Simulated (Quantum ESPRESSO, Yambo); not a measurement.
# A GW chain in Yambo: CdS (Greenockite), part 2 of 3

How does a plane-wave GW calculation on CdS (Greenockite) run from the first input to the gap?

Quantum ESPRESSO 7.5 and Yambo 5.3.0; PBE and many-body steps on it, plane waves. Known limits of the many-body steps: not at the basis limit; no spin-orbit coupling; coarse k mesh.

So far. Step 2 (Ground state): The gap is direct, at Γ. Step 3 (Bands along the symmetry lines): The gap is 1.219 eV, as in the run before at this level.

## Step 4: Empty states on the mesh, 3×3×2 mesh, 172 bands

Level of this step: DFT, PBE, plane waves, norm-conserving pseudopotentials (Quantum ESPRESSO).

The sums over transitions need many empty states on a uniform mesh; this step solves for them.

pw.in

```
&control
  calculation = 'nscf'
  prefix = 'x'
  outdir = 'o'
  pseudo_dir = 'pseudo'
/
&system
  ibrav = 0
  nat = 4
  ntyp = 2
  ecutwfc = 94.0
  nbnd = 172
  force_symmorphic = .true.
/
&electrons
  conv_thr = 1e-9
  electron_maxstep = 80
  diago_full_acc = .true.
  diago_thr_init = 5e-6
/
ATOMIC_SPECIES
  Cd 112.41 Cd.upf
  S 32.06 S.upf
CELL_PARAMETERS angstrom
  4.1370000000 -0.0000000000 0.0000000000
  -2.0685000000 3.5827470955 0.0000000000
  0.0000000000 0.0000000000 6.7144000000
ATOMIC_POSITIONS crystal
  Cd 0.6666666667 0.3333333333 0.0000000000
  Cd 0.3333333333 0.6666666667 0.5000000000
  S 0.6666666667 0.3333333333 0.3750000000
  S 0.3333333333 0.6666666667 0.8750000000
K_POINTS automatic
  3 3 2 0 0 0
```

Started as:

```sh
$ OMP_NUM_THREADS=1 mpirun -n 8 pw.x -nk 4 -in pw.in > pw.out
```

What it wrote:

```text
[banner, memory and clock lines left out]
Program PWSCF v.7.5 starts

     Atomic positions and unit cell read from directory:
     o/x.save/

     Message from routine setup:
     using ibrav=0 with symmetry is DISCOURAGED, use correct ibrav instead

     bravais-lattice index     =            0
     lattice parameter (alat)  =       7.8178  a.u.
     unit-cell volume          =     671.5920 (a.u.)^3
     number of atoms/cell      =            4
     number of atomic types    =            2
     number of electrons       =        52.00
     number of Kohn-Sham states=          172
     kinetic-energy cutoff     =      94.0000  Ry
     charge density cutoff     =     376.0000  Ry
     Exchange-correlation= PBE
                           (   1   4   3   4   0   0   0)

     celldm(1)=   7.817797  celldm(2)=   0.000000  celldm(3)=   0.000000
     celldm(4)=   0.000000  celldm(5)=   0.000000  celldm(6)=   0.000000

     crystal axes: (cart. coord. in units of alat)
               a(1) = (   1.000000  -0.000000   0.000000 )
               a(2) = (  -0.500000   0.866025   0.000000 )
               a(3) = (   0.000000   0.000000   1.623012 )

     reciprocal axes: (cart. coord. in units 2 pi/alat)
               b(1) = (  1.000000  0.577350 -0.000000 )
               b(2) = (  0.000000  1.154701 -0.000000 )
               b(3) = ( -0.000000 -0.000000  0.616138 )
     Pseudo is Norm-conserving + core correction, Zval = 20.0
     Generated using ONCVPSP code by D. R. Hamann
     Using radial grid of 1368 points,  6 beta functions with:
     Pseudo is Norm-conserving + core correction, Zval =  6.0
     Generated using ONCVPSP code by D. R. Hamann
     Using radial grid of 1146 points,  6 beta functions with:
     Cd               20.00   112.41000     Cd( 1.00)
     S                 6.00    32.06000     S ( 1.00)

      6 Sym. Ops. (no inversion) found

   Cartesian axes

     site n.     atom                  positions (alat units)
         1        Cd     tau(   1) = (   0.5000000   0.2886751   0.0000000  )
         2        Cd     tau(   2) = (  -0.0000000   0.5773503   0.8115059  )
         3        S      tau(   3) = (   0.5000000   0.2886751   0.6086294  )
         4        S      tau(   4) = (  -0.0000000   0.5773503   1.4201354  )

     number of k points=     6
                       cart. coord. in units 2pi/alat
        k(    1) = (   0.0000000   0.0000000   0.0000000), wk =   0.1111111
        k(    2) = (   0.0000000   0.0000000  -0.3080692), wk =   0.1111111
        k(    3) = (   0.0000000   0.3849002   0.0000000), wk =   0.6666667
        k(    4) = (   0.0000000   0.3849002  -0.3080692), wk =   0.6666667
        k(    5) = (   0.3333333   0.5773503   0.0000000), wk =   0.2222222
        k(    6) = (   0.3333333   0.5773503  -0.3080692), wk =   0.2222222

     Dense  grid:    82519 G-vectors     FFT dimensions: (  50,  50,  80)

     The potential is recalculated from file :
     o/x.save/charge-density

     Starting wfcs are   28 randomized atomic wfcs +  144 random wfcs

     Band Structure Calculation

     End of band structure calculation

          k = 0.0000 0.0000 0.0000 ( 10251 PWs)   bands (ev):

   -94.4090 -94.4090 -55.4734 -55.4734 -55.4733 -55.4733 -55.4732 -55.4726
    -5.4127  -4.9769  -0.7634  -0.7406  -0.7406  -0.6528  -0.6528  -0.3322
    -0.3322  -0.2403  -0.2403   0.1021   2.5541   6.1680   6.1680   6.8934
[...]
[... 10 further rows ...]
[...]
75.7050  76.4942  76.4943  76.6039

          k = 0.0000 0.0000-0.3081 ( 10360 PWs)   bands (ev):

[...]
[... 10 further rows ...]
[...]
75.7541  75.7541  76.5794  76.5794

          k = 0.0000 0.3849 0.0000 ( 10331 PWs)   bands (ev):

[...]
37.7996  38.8198  39.0810  39.4437  40.3761  40.3774  40.5961  40.7104
     [... 10 further rows ...]
    71.2063  71.5376  71.7543  72.0912  72.5545  73.3488  73.4044  73.5601
    73.7562  74.3713  74.3817  74.9500

          k = 0.0000 0.3849-0.3081 ( 10356 PWs)   bands (ev):

     [... further k-points ...]

     highest occupied, lowest unoccupied level (ev):     6.9368    8.1553

     XML data file, pseudopotentials, collected wavefunctions
```

Run time: 35 s. Hardware: 8 MPI ranks of Arm Neoverse V1, shared host; peak memory 1 GiB; 4.1 min of CPU time.

This step gave:

```yaml
gap: 1.219 eV
k_of_the_valence_top: 0, 0, 0
k_of_the_conduction_bottom: 0, 0, 0
least_direct_gap: 1.219 eV
k_points_computed: 6
lowest_point_of_the_top_converged_band_above_the_valence_top: 67.8380 eV
```

On this mesh the gap is 1.219 eV.

## Step 5: Conversion and set-up

This step: Yambo 5.3.0; conversion and set-up on PBE, plane waves, norm-conserving pseudopotentials.

The states are converted to the many-body program's format and the q mesh is built.

Started as:

```sh
$ (cd o/x.save; p2y > p2y.log; mv SAVE ../..); yambo > setup.log
```

What it wrote:

```text
 Yambo, version 5.3.0

 [02] CORE Variables Setup
 =========================

  [02.01] Unit cells
  ==================

  Cell kind             :  HCP
  Atoms in the cell     :  Cd  S
  number of Cd atoms    :  2
  number of S  atoms    :  2

  List of atomic masses
  Mass of Cd    :  112.4100
  Mass of S     :  32.06000

  List of atomic coordinates    : [cc]
  Cd1       :  3.908898  2.256804  0.000000  order 1
  Cd2       : -0.39089E-09   4.5136       6.3442      order 2
  S1       :  3.908898  2.256804  4.758141  order 3
  S2       : -0.39089E-09   4.5136       11.102      order 4

  Alat factors          :   7.81780   6.77041  12.68838 [a.u.]
  Direct lattice volume :  671.5920 [a.u.]
  Direct lattice vectors:  A[ 1 ]  A[ 2 ]  A[ 3 ]
   A[ 1 ]:  1.000000 -0.000000  0.000000  [iru]
   7.817797 -0.000000  0.000000  [cc]
   A[ 2 ]: -0.500000  1.000000  0.000000  [iru]
  -3.908898  6.770411  0.000000  [cc]
   A[ 3 ]:  0.000000  0.000000  1.000000  [iru]
    0.00000   0.00000  12.68838  [cc]

  Recip. lattice volume :  0.369347 [a.u.]
  Recip. lattice vectors:  B[ 1 ]  B[ 2 ]  B[ 3 ]
   B[ 1 ]:  1.000000  0.500000  0.000000  [iku]
   0.803703  0.464018 -0.000000  [cc]
   B[ 2 ]:  0.000000  1.000000  0.000000  [iku]
   0.000000  0.928036 -0.000000  [cc]
   B[ 3 ]:  0.000000  0.000000  1.000000  [iku]
  -0.000000 -0.000000  0.495192  [cc]

  [02.02] Symmetries
  ==================

  Inversion symmetry    : yes
  Spatial inversion     : no
  Inversion index       :   7
  K-space Time-reversal : yes
  Magnetic symmetries   : no
  Time-reversal derived K-space symmetries:   7  12
  Group table correct   : yes
  Symmetries units      :  [cc]

   [S  1]:   1.0000       0.0000       0.0000      0.31291E-16   1.0000       0.0000       0.0000       0.0000       1.0000
   [S  2]: -0.500000  0.866025  0.000000 -0.866025 -0.500000  0.000000  0.000000  0.000000  1.000000
   [S  3]: -0.500000 -0.866025  0.000000  0.866025 -0.500000  0.000000  0.000000  0.000000  1.000000
   [S  4]:  -1.0000       0.0000       0.0000     -0.31291E-16   1.0000       0.0000       0.0000       0.0000       1.0000
   [S  5]:  0.500000  0.866025  0.000000  0.866025 -0.500000  0.000000  0.000000  0.000000  1.000000
   [S  6]:  0.500000 -0.866025  0.000000 -0.866025 -0.500000  0.000000  0.000000  0.000000  1.000000
   [S* 7]:  -1.0000      -0.0000      -0.0000     -0.31291E-16  -1.0000      -0.0000      -0.0000      -0.0000      -1.0000
   [S* 8]:  0.500000 -0.866025 -0.000000  0.866025  0.500000 -0.000000 -0.000000 -0.000000 -1.000000
   [S* 9]:  0.500000  0.866025 -0.000000 -0.866025  0.500000 -0.000000 -0.000000 -0.000000 -1.000000
   [S*10]:   1.0000      -0.0000      -0.0000      0.31291E-16  -1.0000      -0.0000      -0.0000      -0.0000      -1.0000
   [S*11]: -0.500000 -0.866025 -0.000000 -0.866025  0.500000 -0.000000 -0.000000 -0.000000 -1.000000
[...]
K_min[ 3 ] :  0.33333      0.40730E-11   0.0000     [rlu]
  Grid dimensions      :  2  3  3
  K lattice UC volume  :  0.020519 [a.u.]

  IBZ K-points                                      :   6
  BZ  K-points                                      :  18

  K/Q-points units:
  rlu = crystal or reduced units; cc = cartesian coordinates; iku = interal k-units

  K [1]          [rlu]:  0.000000  0.000000  0.000000
         WF components:  10251
  K [2]          [rlu]:  0.000000  0.000000 -0.500000
         WF components:  10360
  K [3]          [rlu]:  0.000000  0.333333  0.000000
         WF components:  10331
  K [4]          [rlu]:  0.000000  0.333333 -0.500000
         WF components:  10356
  K [5]          [rlu]:  0.333333  0.333333  0.000000
         WF components:  10374
  K [6]          [rlu]:  0.333333  0.333333 -0.500000
         WF components:  10326

  [02.05] Energies & Occupations
  ==============================

  [X] === General ===
  [X] Electronic Temperature                        :  0.000000  0.000000 [eV K]
  [X] Bosonic    Temperature                        :  0.000000  0.000000 [eV K]
  [X] Finite Temperature mode                       : no
  [X] El. density                                   :  0.52251E+24 [cm-3]
  [X] Fermi Level                                   :  6.936761 [eV]

  [X] === Gaps and Widths ===
  [X] Conduction Band Min                           :  1.218533 [eV]
  [X] Valence Band Max                              :  0.000000 [eV]
  [X] Filled Bands                                  :  26
  [X] Empty Bands                                   :   27  172
  [X] Direct Gap                                    :  1.218533 [eV]
  [X] Direct Gap localized at k                     :  1
  [X] Indirect Gap                                  :  1.218533 [eV]
  [X] Indirect Gap between kpts                     :  1  1
  [X] Last valence band width                       :  1.614494 [eV]
  [X] 1st conduction band width                     :  3.419383 [eV]

  E @ K [1]:  [eV]
  -101.3457 -101.3457  -62.4102  -62.4102  -62.4100  -62.4100  -62.4100  -62.4093
[...]
occ @ K [1]
[...]
E @ K [2]:  [eV]
[...]
occ @ K [2]
[...]
E @ K [3]:  [eV]
[...]
occ @ K [3]
[...]
E @ K [4]:  [eV]
[...]
occ @ K [4]
[...]
E @ K [5]:  [eV]
[...]
occ @ K [5]
[...]
E @ K [6]:  [eV]
[...]
occ @ K [6]
[...]
0.000000  0.000000  0.000000  0.000000  0.000000  0.000000  0.000000  0.000000
   0.000000  0.000000  0.000000  0.000000  0.000000  0.000000  0.000000  0.000000

 [03] Transferred momenta grid and indexing
 ==========================================

 IBZ Q-points                                      :   6
 BZ  Q-points                                      :  18

 K/Q-points units:
 rlu = crystal or reduced units; cc = cartesian coordinates; iku = interal k-units

 Q [1]          [rlu]:  0.000000  0.000000  0.000000
 Q [2]          [rlu]:  0.000000  0.000000 -0.500000
 Q [3]          [rlu]:  0.12044E-16  0.33333       0.0000
 Q [4]          [rlu]:  0.12044E-16  0.33333     -0.50000
 Q [5]          [rlu]:  0.333333  0.333333  0.000000
 Q [6]          [rlu]:  0.333333  0.333333 -0.500000

  [03.01] X indexes
  =================

   [03.01.01] Sigma indexes
   ========================

 [06] Game Over & Game summary
```

(Part 2 of 3 ends here.)

[Paths, hosts, dates, memory and timing lines, banners, echoed tables and standing remarks are left out of the program output.]

[Logs are printed without paths, hosts, clocks, repeated set-up lines and the standing remarks that a program may print on its own settings, such as how far it seeks lower states.]

[Runs of the session that timed out or met a known fault of the program may be left out.]

[Hosts, paths, dates, database ids (printed as entryN), source tags and the programs' standing remarks are cut or masked in the printed files.]
